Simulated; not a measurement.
## RbFeF4: exchange against the Hubbard U, a fit and a prediction

One exchange coupling of RbFeF4 was computed for several values of U. Fit a simple law to all rows but one, and predict the row left out.

Main program and level: unnamed code; PBEsol with U = 4.5 eV on Fe d; plane-wave spin-polarised DFT, collinear, default PAW files, exchange couplings from one run's states.

In doubt: couplings from runs with rigid moments are approximate, which bears on exchange couplings and what follows from them.

## (1) The structure

Symmetry: P4/mmm, No. 123, tetragonal system. The conventional cell has a = 3.894 Å, b = 3.894 Å, c = 6.378 Å, α = 90.00°, β = 90.00°, γ = 90.00°. Nearest to Rb lie 8 F at 3.05 Å. Nearest to Fe lie 6 F at 1.89 to 1.95 Å. Nearest to F lie 1 Fe at 1.89 Å and 4 Rb at 3.05 Å. Nearest to F lie 2 Fe at 1.95 Å. Farther neighbours and most contacts between anions are not listed.

## (2) The reference run

Input file input.yaml:

```yaml
crystal:
  lattice:
    - [7.78812957, 0.0, 0.0]
    - [3.894064785, 3.894064785, 0.0]
    - [3.894064785, 0.0, 6.37808434]
  atoms:
    - { symbol: Rb, position: [0.0, 0.0, 0.0] }
    - { symbol: Rb, position: [0.5, 0.0, 0.0] }
    - { symbol: Fe, position: [0.75, 0.5, 0.5], spin: 3.9 }
    - { symbol: Fe, position: [0.25, 0.5, 0.5], spin: -3.9 }
    - { symbol: F, position: [0.60202594, 0.5, 0.79594812] }
    - { symbol: F, position: [0.10202594, 0.5, 0.79594812] }
    - { symbol: F, position: [0.89797406, 0.5, 0.20405188] }
    - { symbol: F, position: [0.39797406, 0.5, 0.20405188] }
    - { symbol: F, position: [0.0, 0.0, 0.5] }
    - { symbol: F, position: [0.5, 0.0, 0.5] }
    - { symbol: F, position: [0.5, 0.5, 0.5] }
    - { symbol: F, position: [0.0, 0.5, 0.5] }
magnetization:
  spin_polarized: true
kpoints:
  mp_grid: { grid: [6, 6, 6] }
  band_path:
    path:
      - [0.0, 0.0, 0.0]
      - [1.0, 0.5, 0.5]
      - [1.0, 0.5, 0.75]
      - [0.5, 0.0, 0.5]
      - [0.0, 0.0, 0.0]
      - [0.0, 0.0, 0.5]
      - [0.4068107453, 0.0, 0.7034053727]
    npoints: 11
hamiltonian:
  xc: pbesol
  hubbard:
    sites: [{ species: Fe, l: d, u_eff: 4.5, starting_ns: occupation_matrices }]
    projectors: ortho-atomic
scf:
  occupations: { method: fermi_dirac, width: 0.1 }
  lower_state_search: "off"
output:
  write_bands: true
  eigenstates:
    nscf_kmesh: { grid: [7, 7, 7] }
    top_band: c106
    exchange_couplings: { magnetic: [{ species: Fe }], moments: rigid }
checkpoint:
  read: ground.run
```

Command:

```sh
> dft run input.yaml --threads 4 --pin off --max-ram 8192MiB --backend cpu --events-out ev --progress --plain --runs-dir out
```

Numbers of over 12 decimals in the logs are rounded to 6 here.

Output:

```text
[...]
k-point 0 ↑: bands = [... 49 lower, 1.4754, 1.6718, 1.6718, 2.3186, 5.8514, 6.0049, 6.0049, 6.8026, ... 12 higher]
  k-point 1 ↑: bands = [... 49 lower, 1.4494, 1.6745, 1.6745, 2.3781, 5.8519, 6.0021, 6.0021, 6.7963, ... 12 higher]
  k-point 2 ↑: bands = [... 49 lower, 1.4430, 1.6801, 1.6801, 2.3701, 5.8524, 5.9964, 5.9964, 6.7078, ... 12 higher]
  k-point 29 ↓: bands = [... 49 lower, 1.5718, 1.6479, 1.7897, 2.6428, 5.8659, 5.9674, 5.9954, 6.4468, ... 12 higher]
Occupation matrices written to <dir>
[key lines of the parts left out:]
SCF converged after 12 iterations
Magnetization: 0.0000 μB (53.0000 up, 53.0000 down)
Free energy (F): -21738.475819 eV
Fermi energy:    4.195607 eV
```

Run time: 2 min. Hardware: 4 threads of Arm Neoverse V1, shared host; peak memory 1.9 GiB.

The state is antiferromagnetic, the couplings are taken by the formula for rigid moments, and E = −Σ J_ij e_i·e_j over ordered pairs of unit vectors. The series follows the Fe–Fe pairs at 3.89 Å that are the strongest in this run. The other runs read the same saved state with another U_eff and converge it again.

## (3) The series

| U (eV) | J (meV) | mean-field temperature (K) | largest moment (μB) | cheapest rotation on the mesh | gap |
| --- | --- | --- | --- | --- | --- |
| 0 | -23.58 | 778 | 3.76 | not negative | open |
| 1.8 | -20.97 | 682 | 3.84 | not negative | open |
| 3.15 | ? | ? | ? | ? | ? |
| 4.5 | -17.21 | 552 | 3.94 | not negative | open |
| 5.85 | -15.48 | 495 | 3.98 | not negative | open |
| 7.2 | -13.82 | 440 | 4.02 | not negative | open |

The cheapest rotation is the lowest energy of a small turn of the moments; a negative one marks a state that is not the lowest by its couplings. Wanted: J at U = 3.15 eV.

## (4) The fit

As a first guess: antiferromagnetic exchange by virtual hops, direct or through an anion, goes as t²/(U + Δ) in its simplest form, with a hopping t and an offset Δ that U does not change. Then 1/|J| is a straight line in U: 1/|J| = a + b U.

| x = U | y = 1/\|J\| | x − x̄ | y − ȳ | fit |
| --- | --- | --- | --- | --- |
| 0 | 0.04241 | -3.87 | -0.0146 | 0.04111 |
| 1.8 | 0.04769 | -2.07 | -0.00934 | 0.04852 |
| 4.5 | 0.05811 | 0.630 | 0.00107 | 0.05962 |
| 5.85 | 0.06460 | 1.98 | 0.00757 | 0.06518 |
| 7.2 | 0.07236 | 3.33 | 0.0153 | 0.07073 |

With x̄ = 3.870 and ȳ = 0.05703, least squares gives b = Σ(x − x̄)(y − ȳ)/Σ(x − x̄)² = 0.004114 and a = ȳ − b x̄ = 0.04111. At x = 3.15 the line gives y = 0.05407, so J = -18.5 meV.

## (5) What came out

| Item | Value |
| --- | --- |
| J predicted by the fit | -18.5 meV |
| J of the withheld run | -19.0 meV |
| mean-field temperature of the withheld run | 614 K |
| largest moment of the withheld run | 3.89 μB |
| its cheapest rotation and gap | not negative, open |

The fit predicts -18.5 meV, and the withheld run gave -19.0 meV: a miss of 2.8 %. The line holds the rows used within 4 % of J. No offset Δ is read from this fit. A straight line in J itself holds these rows as well or better (within 1 %), so the series does not single out the hopping form.

**Limits.** Couplings at rigid moments can miss size and sign. Temperatures are mean-field values for classical spins, which lie above the model's own transition. Against total energies, these couplings put the other orders at 71 meV («antiferro q=(0,1/2,0) +−», self-consistent 69), 138 meV («antiferro q=(0,0,1/2) +−», self-consistent 137) and 140 meV («ferro +», self-consistent 139) a magnetic atom above «antiferro q=(1/2,1/2,1/2) +−» (free energies at a smearing of 0.1 eV; pairs out to 11.0 Å, the last 1 Å of which moves the sums by up to 0.018 meV; q in fractions of the reciprocal vectors of the smallest cell). The cell is a computed entry of a database, at its computed volume; whether it is the phase that this substance takes at low temperature was not checked, so the results belong to this structure alone. Left out of this account: 1 Monte Carlo run that failed a check (kept pairs that miss the full mean field or do not join the spins in all directions, a cold end out of equilibrium, or a doubtful anisotropy). The program's own search for lower states was off in the run that this rests on.

[Logs and program files are shortened in this print: banners, set-up blocks, solver, clock and traceback lines can be left out without a mark of their own.]

[Logs are printed without paths, hosts, clocks, repeated set-up lines and the standing remarks that a program may print on its own settings, such as how far it seeks lower states.]

[Hosts, paths, dates, database ids (printed as entryN), source tags and the programs' standing remarks are cut or masked in the printed files.]

[Where a cell is said to come from a database of computed structures, the database is the Materials Project.]
